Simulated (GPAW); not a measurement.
# Se K ELNES/XANES of Cu2Se (Fm-3m) from DFT, part 2 of 3

Aim: the near-edge shape at the Se K edge of Cu2Se (Fm-3m), and what the core hole does to it.

GPAW 26.7.0; X-ray absorption from dipole matrix elements to empty bands, plane-wave PAW LDA.

So far. Step 2 (The field without a hole): The mesh shows no gap, so the system is treated as a metal and the core electron is put at the Fermi level (neutral cell). Step 3 (Spectrum without a core hole, Se atom 1): Main maxima below 30 eV (height): 5.0 eV (1.82), 13.8 eV (0.99) and 24.8 eV (0.85). A K edge sees empty p states on the absorber.

**5. Spectrum with XCH, Se atom 1**

The holes are 5.8 Å apart. In GPAW the data set carries the hole's charge, so charge=0 means a charged cell and charge=-1 a neutral one. The excited electron is kept in the cell, where it fills the lowest empty states and screens the hole. After the field has converged, empty bands are computed with the density fixed and the dipole matrix elements are summed.

xas.py reads:

```python
import numpy as np
from ase import Atoms
from ase.parallel import parprint, paropen
from gpaw import GPAW, PW, FermiDirac, Mixer, MixerDif, setup_paths
from gpaw.test import gen
setup_paths.insert(0, '.')
gen('Se', name='fch1s', xcname='LDA', corehole=(1, 0, 1), write_xml=True)
from gpaw.mpi import world
world.barrier()

atoms = Atoms('Se4Cu8',
    cell=[[0, -5.802018, 0],
     [-5.802018, 0, 0],
     [0, 0, -5.802018]],
    scaled_positions=[[0, 0, 0],
     [0.5, 0, 0.5],
     [0, 0.5, 0.5],
     [0.5, 0.5, 0],
     [0.75, 0.75, 0.75],
     [0.25, 0.75, 0.25],
     [0.75, 0.25, 0.25],
     [0.25, 0.25, 0.75],
     [0.25, 0.25, 0.25],
     [0.75, 0.25, 0.75],
     [0.25, 0.75, 0.75],
     [0.75, 0.75, 0.25]],
    pbc=True)
atoms.calc = calc = GPAW(legacy_gpaw=True, mode=PW(430, force_complex_dtype=True), xc='LDA', setups={0: 'fch1s'},
    kpts={'size': (4, 4, 4), 'gamma': True}, occupations=FermiDirac(0.1),
    charge=-1, mixer=Mixer(0.1, 5, 50), maxiter=150,
    convergence={'density': 0.0001, 'eigenstates': 1e-6}, txt='scf.txt')
energy = atoms.get_potential_energy() + calc.get_reference_energy()
ef = calc.get_fermi_level()
out = dict(energy=energy, fermi=ef, forces=atoms.get_forces().tolist())
parprint(f'all-electron energy {energy:.4f} eV, Fermi level {ef:.4f} eV')
ev = np.array([[calc.get_eigenvalues(k, s) for k in range(len(calc.get_ibz_k_points()))] for s in range(calc.get_number_of_spins())])
out['homo'], out['lumo'], out['counts'] = ev[ev < ef].max(), ev[ev > ef].min(), sorted(set((ev < ef).sum((0, 2)).tolist()))
out['filled'] = (ev[:, 0] < ef).sum(1).tolist()

from ase.units import Ha
from gpaw.xas import dipole_matrix_elements
nb = int(calc.get_number_of_electrons() / 2) + 119
top, nb = nb, nb + 8 + nb // 12
nscf = calc.fixed_density(kpts={'size': (5, 5, 5), 'gamma': True}, nbands=nb,
    convergence={'bands': top, 'eigenstates': 5e-3}, maxiter=60, txt='nscf.txt')
cell = atoms.cell.array
ops = [cell.T @ U.T @ np.linalg.inv(cell.T) for U in nscf.wfs.kd.symmetry.op_scc]
E = np.arange(-6, 34, 0.1)
fwhm = np.interp(E, [4, 25], [2.33, 3.5])
Y, X, zero, highest = 0, 0, 1e9, 1e9
for spin in range(nscf.get_number_of_spins()):
    wfs = nscf.wfs
    mine = wfs.bd.get_slice()  # this rank's bands
    A = dipole_matrix_elements(wfs.setups[0])
    eps = np.zeros((wfs.kd.nibzkpts, nb))
    d = np.zeros((3, A.shape[1], wfs.kd.nibzkpts, nb), complex)
    for kpt in wfs.kpt_u:
        if kpt.s == spin and 0 in kpt.P_ani:
            eps[kpt.k, mine] = kpt.eps_n * Ha
            d[:, :, kpt.k, mine] = (kpt.weight * wfs.nspins / 2) ** 0.5 * np.inner(A, kpt.P_ani[0])
    world.sum(eps)
    world.sum(d)
    T = np.einsum('amkn,bmkn->abkn', d, d.conj()).real
    T = sum(np.einsum('ai,ijkn,bj->abkn', R, T, R) for R in ops) / len(ops)
    empty = eps > ef
    zero, highest = min(zero, eps[empty].min()), min(highest, eps[:, top - 1].min())
    lines = [(eps, T, empty)] if spin == 0 else lines + [(eps, T, empty)]
for eps, T, empty in lines:
    f = np.einsum('aakn->akn', T).reshape(3, -1)
    x = eps.ravel() - zero
    w = np.interp(x, E, fwhm) / 2.35482
    g = np.exp(-0.5 * ((E[:, None] - x) / w) ** 2) / (w * (2 * np.pi) ** 0.5)
    Y = Y + (f * empty.ravel()) @ g.T
    X = X + (f * ~empty.ravel()) @ g.T
out.update(E=E.round(2).tolist(), xas=Y.tolist(), xes=X.tolist(), zero=zero, valid=highest - zero, nk=len(eps), nb=nb)
for i in range(0, len(E), 10):
    parprint(f'{E[i]:7.2f}', *(f'{v:10.3e}' for v in Y[:, i]))
import json
with paropen('out.json', 'w') as f:
    json.dump(out, f)
```

Command:

```
$ OMP_NUM_THREADS=1 mpirun -n 4 gpaw python xas.py
```

Numbers of over 12 decimals in the logs are rounded to 6 here.

What it wrote:

```text
Input parameters:
  charge: -1
  convergence: {density: 0.0001,
                eigenstates: 1e-06}
  kpts: {gamma: True,
         size: (4, 4, 4)}
  maxiter: 150
  mixer: {backend: pulay,
          beta: 0.1,
          method: separate,
          nmaxold: 5,
          weight: 50}
  mode: {ecut: 430.0,
         force_complex_dtype: True,
         name: pw}
  occupations: {fixmagmom: False,
                name: fermi-dirac,
                width: 0.1}
  setups: {0: fch1s}

Initialize ...

[... PAW data sets ...]

Reference energy: -610996.288390  # eV

Spin-paired calculation

[... convergence settings ...]
Symmetries present (total): 48
  [... symmetry matrices ...]

64 k-points: 4 x 4 x 4 Monkhorst-Pack grid + [1/8,1/8,1/8]
10 k-points in the irreducible part of the Brillouin zone
       k-points in crystal coordinates                weights
   0:     0.00000000    0.00000000    0.00000000          1/64
   1:     0.25000000    0.00000000    0.00000000          6/64
   2:     0.25000000    0.25000000    0.00000000         12/64
   3:     0.25000000    0.25000000    0.25000000          8/64
   4:     0.50000000    0.00000000    0.00000000          3/64
   5:     0.50000000    0.25000000    0.00000000         12/64
   6:     0.50000000    0.25000000    0.25000000         12/64
   7:     0.50000000    0.50000000    0.00000000          3/64
   8:     0.50000000    0.50000000    0.25000000          6/64
   9:     0.50000000    0.50000000    0.50000000          1/64

Wave functions: Plane wave expansion
  Cutoff energy: 430.000 eV
  Number of coefficients (min, max): 3911, 3977
  Pulay-stress correction: 0.000000 eV/Ang^3 (de/decut=0.000000)
  Using FFTW library
  Wavefunction extrapolation:
    Improved wavefunction reuse through dual PAW basis

Occupation numbers: Fermi-Dirac:
  width: 0.1000  # eV

Eigensolver
   Davidson(niter=2)

Densities:
  Coarse grid: 28*28*28 grid
  Fine grid: 56*56*56 grid
  Total Charge: 0.000000

Density mixing:
  Method: separate
  Backend: pulay
  Linear mixing parameter: 0.1
  old densities: 5
  Width of damping distribution: 1.1
  Damping of long wavelength oscillations: 50

[... Hamiltonian set-up ...]
Number of atoms: 12
Number of atomic orbitals: 88
Number of bands in calculation: 72
Number of valence electrons: 113
Bands to converge: occupied

... initialized

Initializing position-dependent things.

Density initialized from atomic densities
Creating initial wave functions:
  72 bands from LCAO basis set

                     Se
            Se
         Cu     Cu
             Se
       Cu      Cu
                   Se
         Cu     Cu
       Cu      Cu

Atomic positions and initial magnetic moments

Positions:
   0 Se     0.000000    0.000000    0.000000    ( 0.0000,  0.0000,  0.0000)
   1 Se     0.000000   -2.901009   -2.901009    ( 0.0000,  0.0000,  0.0000)
   2 Se    -2.901009    0.000000   -2.901009    ( 0.0000,  0.0000,  0.0000)
   3 Se    -2.901009   -2.901009    0.000000    ( 0.0000,  0.0000,  0.0000)
   4 Cu    -4.351514   -4.351514   -4.351514    ( 0.0000,  0.0000,  0.0000)
   5 Cu    -4.351514   -1.450505   -1.450505    ( 0.0000,  0.0000,  0.0000)
   6 Cu    -1.450505   -4.351514   -1.450505    ( 0.0000,  0.0000,  0.0000)
   7 Cu    -1.450505   -1.450505   -4.351514    ( 0.0000,  0.0000,  0.0000)
   8 Cu    -1.450505   -1.450505   -1.450505    ( 0.0000,  0.0000,  0.0000)
   9 Cu    -1.450505   -4.351514   -4.351514    ( 0.0000,  0.0000,  0.0000)
  10 Cu    -4.351514   -1.450505   -4.351514    ( 0.0000,  0.0000,  0.0000)
  11 Cu    -4.351514   -4.351514   -1.450505    ( 0.0000,  0.0000,  0.0000)

Unit cell:
           periodic     x           y           z      points  spacing
  1. axis:    yes    0.000000   -5.802018    0.000000    28     0.2072
  2. axis:    yes   -5.802018    0.000000    0.000000    28     0.2072
  3. axis:    yes    0.000000    0.000000   -5.802018    28     0.2072

  Lengths:   5.802018   5.802018   5.802018
  Angles:   90.000000  90.000000  90.000000

Effective grid spacing dv^(1/3) = 0.2072

iter:   1   -68.652381
iter:   2   -64.157706   -1.05  -1.24
iter:   3   -61.952552   -0.77  -1.40
iter:   4   -61.946224   -2.09  -1.69
iter:   5   -61.881821   -2.53  -1.74
iter:   6   -61.834724   -1.43  -1.95
iter:   7   -61.683700   -2.70  -2.10
iter:   8   -61.681429   -3.49  -2.95
iter:   9   -61.681511c  -4.80  -3.17
iter:  10   -61.681386c  -4.63  -3.40
iter:  11   -61.681380c  -5.84  -3.93
iter:  12   -61.681374c  -6.37c -3.95
iter:  13   -61.681406c  -5.70  -4.09c
iter:  14   -61.681373c  -5.85  -3.99
iter:  15   -61.681375c  -6.57c -4.48c

Converged after 15 iterations.

Dipole moment: (-0.000000, 0.000000, -0.000000) |e|*Ang

Energy contributions relative to reference atoms: (reference = -610996.288390)

Kinetic:         +4.139633
Potential:      -14.015457
External:        +0.000000
XC:             -52.247964
Entropy (-ST):   -0.059329
Local:           +0.472078
SIC:             +0.000000
--------------------------
Free energy:    -61.711040
Extrapolated:   -61.681375

Showing only first 2 kpts
 Kpt  Band  Eigenvalues  Occupancy
  0    54      6.94210    1.99651
  0    55      6.94210    1.99651
  0    56      6.94210    1.99651
  0    57      8.31869    0.00120

  1    54      6.53411    1.99994
  1    55      6.53411    1.99994
  1    56      7.44206    1.58775
[...]
Fermi level: 7.57691

No gap
No difference between direct/indirect transitions

Forces in eV/Ang:
  0 Se   -0.00000    0.00000    0.00000
  1 Se    0.00000    0.00000    0.00000
  2 Se    0.00000    0.00000    0.00000
  3 Se    0.00000    0.00000    0.00000
  4 Cu    0.25668    0.25668    0.25668
  5 Cu    0.25668   -0.25668   -0.25668
  6 Cu   -0.25668    0.25668   -0.25668
  7 Cu   -0.25668   -0.25668    0.25668
  8 Cu   -0.25668   -0.25668   -0.25668
  9 Cu   -0.25668    0.25668    0.25668
 10 Cu    0.25668   -0.25668    0.25668
 11 Cu    0.25668    0.25668   -0.25668
Scalar-relativistic atomic LDA calculation for Se (Selenium, Z=34)
Core hole in 1s state (1s occupation: 1.0)
600 radial gridpoints.
|------------------------------------------------|
|------------------------------------------------|
[... the atom generator's iteration count ...]

Energy contributions:
-------------------------
Kinetic:    +1992.176532
XC:           -74.936171
Potential:  -3877.301897
-------------------------
Total:      -1960.061536

state      eigenvalue         ekin         rmax
-----------------------------------------------
1s^1.0 :  -473.814066   594.491378        0.029
2s^2.0 :   -62.777713   119.273514        0.162
2p^6.0 :   -56.419235   117.661311        0.128
3s^2.0 :    -8.945456    28.579454        0.490
3p^6.0 :    -6.765340    26.386029        0.482
3d^10.0:    -2.900021    21.587394        0.429
4s^2.0 :    -1.105925     4.504829        1.414
4p^4.0 :    -0.649487     3.202895        1.619
-----------------------------------------------
(units: Bohr and Hartree)

Generating PAW setup
Kinetic energy of the core from tauc = 1992.701230
Cutoffs:
rc(s)=1.600
rc(p)=1.900
rc(d)=1.600
rc(vbar)=1.440
rc(comp)=1.600
rc(nct)=1.900

Kinetic energy of the core states: 1970.355293
Charge: 1.0
Core electrons: 27.0
Valence electrons: 6.0
Pseudo-core charge: 0.688517
Shape function alpha=3.906
Pseudo-electron charge 7.123653
state    eigenvalue         norm
--------------------------------
4s(2) :    -1.105925     1.147115
*s    :    -0.105925
4p(4) :    -0.649487     1.035227
*p    :     0.350513
*d    :     0.000000
--------------------------------

Diagonalizing with gridspacing h=0.050

state   all-electron     PAW
-------------------------------
4s:      -1.105925    -1.106630
4p:      -0.649487    -0.650084
*d:                   -0.134651
*f:                   -0.017877
-------------------------------
all-electron energy -611057.9698 eV, Fermi level 7.5769 eV
[...]
31.00  9.206e-08  9.206e-08  9.206e-08
  32.00  8.854e-08  8.854e-08  8.854e-08
  33.00  8.317e-08  8.317e-08  8.317e-08
```

The job ended after 35 s (4 MPI ranks of Intel Xeon 6975P-C (Granite Rapids), shared host; peak memory 0.3 GiB; 2.3 min of CPU time).

The Se K spectrum, Se atom 1, excited-electron core hole (neutral cell) (energy from the lowest empty level; intensity scaled to a mean of 1 over the first 20 eV):

```
E (eV)  intensity
  -2.0       0.02
  -1.5       0.06
  -1.0       0.13
  -0.5       0.27
   0.0       0.44
   0.5       0.63
   1.0       0.81
   1.5       1.00
   2.0       1.22
   2.5       1.46
   3.0       1.70
   3.5       1.87
   4.0       1.95
   4.5       1.93
   5.0       1.83
   5.5       1.68
   6.0       1.48
   6.5       1.27
   7.0       1.07
   7.5       0.91
   8.0       0.79
   8.5       0.69
   9.0       0.62
   9.5       0.57
  10.0       0.57
  10.5       0.63
  11.0       0.72
  11.5       0.82
  12.0       0.91
  12.5       0.96
  13.0       0.98
  13.5       0.97
  14.0       0.94
  14.5       0.89
  15.0       0.83
  15.5       0.77
  16.0       0.73
  16.5       0.71
  17.0       0.71
  17.5       0.71
  18.0       0.72
  18.5       0.72
  19.0       0.73
  19.5       0.73
  20.0       0.75
  20.5       0.76
  21.0       0.78
  21.5       0.79
  22.0       0.80
  22.5       0.81
  23.0       0.83
  23.5       0.84
  24.0       0.84
  24.5       0.82
  25.0       0.80
  25.5       0.76
  26.0       0.72
  26.5       0.69
  27.0       0.68
  27.5       0.69
  28.0       0.72
  28.5       0.76
  29.0       0.81
  29.5       0.86
  30.0       0.89
  30.5       0.91
  31.0       0.92
  31.5       0.90
```

Main maxima below 30 eV (height): 4.2 eV (1.95), 13.2 eV (0.98) and 23.8 eV (0.84). 

**6. Reference energy of the cell**

The cell and mesh change for the next run, so it gets a reference energy of its own.

scf.py reads:

```python
import numpy as np
from ase import Atoms
from ase.parallel import parprint, paropen
from gpaw import GPAW, PW, FermiDirac, Mixer, MixerDif, setup_paths
from gpaw.test import gen
setup_paths.insert(0, '.')
gen('Se', name='nch1s', xcname='LDA', corehole=(1, 0, 0), write_xml=True)
from gpaw.mpi import world
world.barrier()

atoms = Atoms('SeCu2',
    cell=[[0, 2.901009, 2.901009],
     [2.901009, 0, 2.901009],
     [2.901009, 2.901009, 0]],
    scaled_positions=[[0, 0, 0],
     [0.25, 0.25, 0.25],
     [0.75, 0.75, 0.75]],
    pbc=True)
atoms.calc = calc = GPAW(legacy_gpaw=True, mode=PW(430, force_complex_dtype=True), xc='LDA', setups={0: 'nch1s'},
    kpts={'size': (7, 7, 7), 'gamma': True}, occupations=FermiDirac(0.1),
    charge=0, mixer=Mixer(0.1, 5, 50), maxiter=150,
    convergence={'density': 0.0001, 'eigenstates': 1e-6}, txt='scf.txt')
energy = atoms.get_potential_energy() + calc.get_reference_energy()
ef = calc.get_fermi_level()
out = dict(energy=energy, fermi=ef, forces=atoms.get_forces().tolist())
parprint(f'all-electron energy {energy:.4f} eV, Fermi level {ef:.4f} eV')
ev = np.array([[calc.get_eigenvalues(k, s) for k in range(len(calc.get_ibz_k_points()))] for s in range(calc.get_number_of_spins())])
out['homo'], out['lumo'], out['counts'] = ev[ev < ef].max(), ev[ev > ef].min(), sorted(set((ev < ef).sum((0, 2)).tolist()))
out['filled'] = (ev[:, 0] < ef).sum(1).tolist()
import json
with paropen('out.json', 'w') as f:
    json.dump(out, f)
```

Command:

```
$ OMP_NUM_THREADS=1 mpirun -n 4 gpaw python scf.py
```

What it wrote:

```text
Input parameters:
  convergence: {density: 0.0001,
                eigenstates: 1e-06}
  kpts: {gamma: True,
         size: (7, 7, 7)}
  maxiter: 150
  mixer: {backend: pulay,
          beta: 0.1,
          method: separate,
          nmaxold: 5,
          weight: 50}
  mode: {ecut: 430.0,
         force_complex_dtype: True,
         name: pw}
  occupations: {fixmagmom: False,
                name: fermi-dirac,
[...]
4s(2) :    -0.642093     1.095786
*s    :     0.357907
4p(4) :    -0.244602     1.027373
*p    :     0.755398
*d    :     0.000000
--------------------------------

Diagonalizing with gridspacing h=0.050

state   all-electron     PAW
-------------------------------
4s:      -0.642093    -0.642657
4p:      -0.244602    -0.244988
*d:                    0.040490
*f:                    0.073581
-------------------------------
all-electron energy -155932.5209 eV, Fermi level 7.0715 eV
[key lines of the parts left out:]
Converged after 12 iterations.
Dipole moment: (-0.000000, -0.000000, -0.000000) |e|*Ang
Free energy:    -13.161673
Fermi level: 7.07146
```

The job ended after 4.5 s (4 MPI ranks; peak memory 0.18 GiB; 17 s of CPU time).

**7. Spectrum with XCH, Se atom 1**

A smaller cell brings the holes closer; here they are 4.1 Å apart.

Changed against the first core-hole run: supercell atoms from 12 to 3; the field's mesh follows (4×4×4 to 7×7×7).

xas.py: that of step 5 with these lines changed.

```diff
@@ -10,21 +10,12 @@
 
-atoms = Atoms('Se4Cu8',
-    cell=[[0, -5.802018, 0],
-     [-5.802018, 0, 0],
-     [0, 0, -5.802018]],
+atoms = Atoms('SeCu2',
+    cell=[[0, 2.901009, 2.901009],
+     [2.901009, 0, 2.901009],
+     [2.901009, 2.901009, 0]],
     scaled_positions=[[0, 0, 0],
-     [0.5, 0, 0.5],
-     [0, 0.5, 0.5],
-     [0.5, 0.5, 0],
-     [0.75, 0.75, 0.75],
-     [0.25, 0.75, 0.25],
-     [0.75, 0.25, 0.25],
-     [0.25, 0.25, 0.75],
      [0.25, 0.25, 0.25],
-     [0.75, 0.25, 0.75],
-     [0.25, 0.75, 0.75],
-     [0.75, 0.75, 0.25]],
+     [0.75, 0.75, 0.75]],
     pbc=True)
 atoms.calc = calc = GPAW(legacy_gpaw=True, mode=PW(430, force_complex_dtype=True), xc='LDA', setups={0: 'fch1s'},
-    kpts={'size': (4, 4, 4), 'gamma': True}, occupations=FermiDirac(0.1),
+    kpts={'size': (7, 7, 7), 'gamma': True}, occupations=FermiDirac(0.1),
     charge=-1, mixer=Mixer(0.1, 5, 50), maxiter=150,
@@ -41,6 +32,7 @@
 from gpaw.xas import dipole_matrix_elements
-nb = int(calc.get_number_of_electrons() / 2) + 119
-top, nb = nb, nb + 8 + nb // 12
-nscf = calc.fixed_density(kpts={'size': (5, 5, 5), 'gamma': True}, nbands=nb,
-    convergence={'bands': top, 'eigenstates': 5e-3}, maxiter=60, txt='nscf.txt')
+nb = int(calc.get_number_of_electrons() / 2) + 32
+top = nb
+nscf = calc.fixed_density(kpts={'size': (8, 8, 8), 'gamma': True},
+    convergence={'eigenstates': 1.0}, txt='nscf.txt')
+nscf.diagonalize_full_hamiltonian(nbands=nb)
 cell = atoms.cell.array
```

Command:

```
$ OMP_NUM_THREADS=1 mpirun -n 4 gpaw python xas.py
```

What it wrote:

```text
Input parameters:
  charge: -1
  convergence: {density: 0.0001,
                eigenstates: 1e-06}
  kpts: {gamma: True,
         size: (7, 7, 7)}
  maxiter: 150
  mixer: {backend: pulay,
          beta: 0.1,
          method: separate,
          nmaxold: 5,
          weight: 50}
  mode: {ecut: 430.0,
         force_complex_dtype: True,
         name: pw}
  occupations: {fixmagmom: False,
[...]
*p    :     0.350513
*d    :     0.000000
--------------------------------

Diagonalizing with gridspacing h=0.050

state   all-electron     PAW
-------------------------------
4s:      -1.105925    -1.106630
4p:      -0.649487    -0.650084
*d:                   -0.134651
*f:                   -0.017877
-------------------------------
all-electron energy -143260.2661 eV, Fermi level 8.2054 eV
[...]
32.00  8.750e-08  8.750e-08  8.750e-08
  33.00  8.466e-08  8.466e-08  8.466e-08
[key lines of the parts left out:]
Converged after 13 iterations.
Dipole moment: (-0.000000, -0.000000, -0.000000) |e|*Ang
Free energy:    -22.098421
Fermi level: 8.20538
```

The job ended after 16 s (4 MPI ranks; peak memory 0.31 GiB; 63 s of CPU time).

These settings depart from the first run's and aren't meant as converged.

The scaled spectrum changes by 19 % r.m.s. A shift of -0.8 eV leaves 11 %. The highest intensity below 24 eV goes from 4.2 eV (1.95) to 3.0 eV (2.14).

```
E (eV)  first run  this run
  -2.0       0.02      0.02
  -0.5       0.27      0.26
   1.0       0.81      0.97
   2.5       1.46      2.06
   4.0       1.95      1.76
   5.5       1.68      1.24
   7.0       1.07      0.85
   8.5       0.69      0.57
  10.0       0.57      0.64
  11.5       0.82      0.99
  13.0       0.98      1.02
  14.5       0.89      0.88
  16.0       0.73      0.70
  17.5       0.71      0.69
  19.0       0.73      0.72
  20.5       0.76      0.72
  22.0       0.80      0.79
  23.5       0.84      0.84
  25.0       0.80      0.70
  26.5       0.69      0.64
  28.0       0.72      0.78
  29.5       0.86      0.83
  31.0       0.92      0.82
```

[end of part 2 of 3]

[Banner, clock and machine lines of the logs are left out without a mark of their own.]

[Logs are printed without paths, hosts, clocks, repeated set-up lines and the standing remarks that a program may print on its own settings, such as how far it seeks lower states.]

[Hosts, paths, dates, database ids (printed as entryN), source tags and the programs' standing remarks are cut or masked in the printed files.]

[Lists of maxima count a maximum above −3 eV only where it reaches 4 % of the highest in the window and stands out from its surroundings by 2 % of it (1.5 % where it reaches 55 %); shoulders and weaker maxima are passed over, and of the rest the first, up to two pre-edge ones and the few strongest are named.]
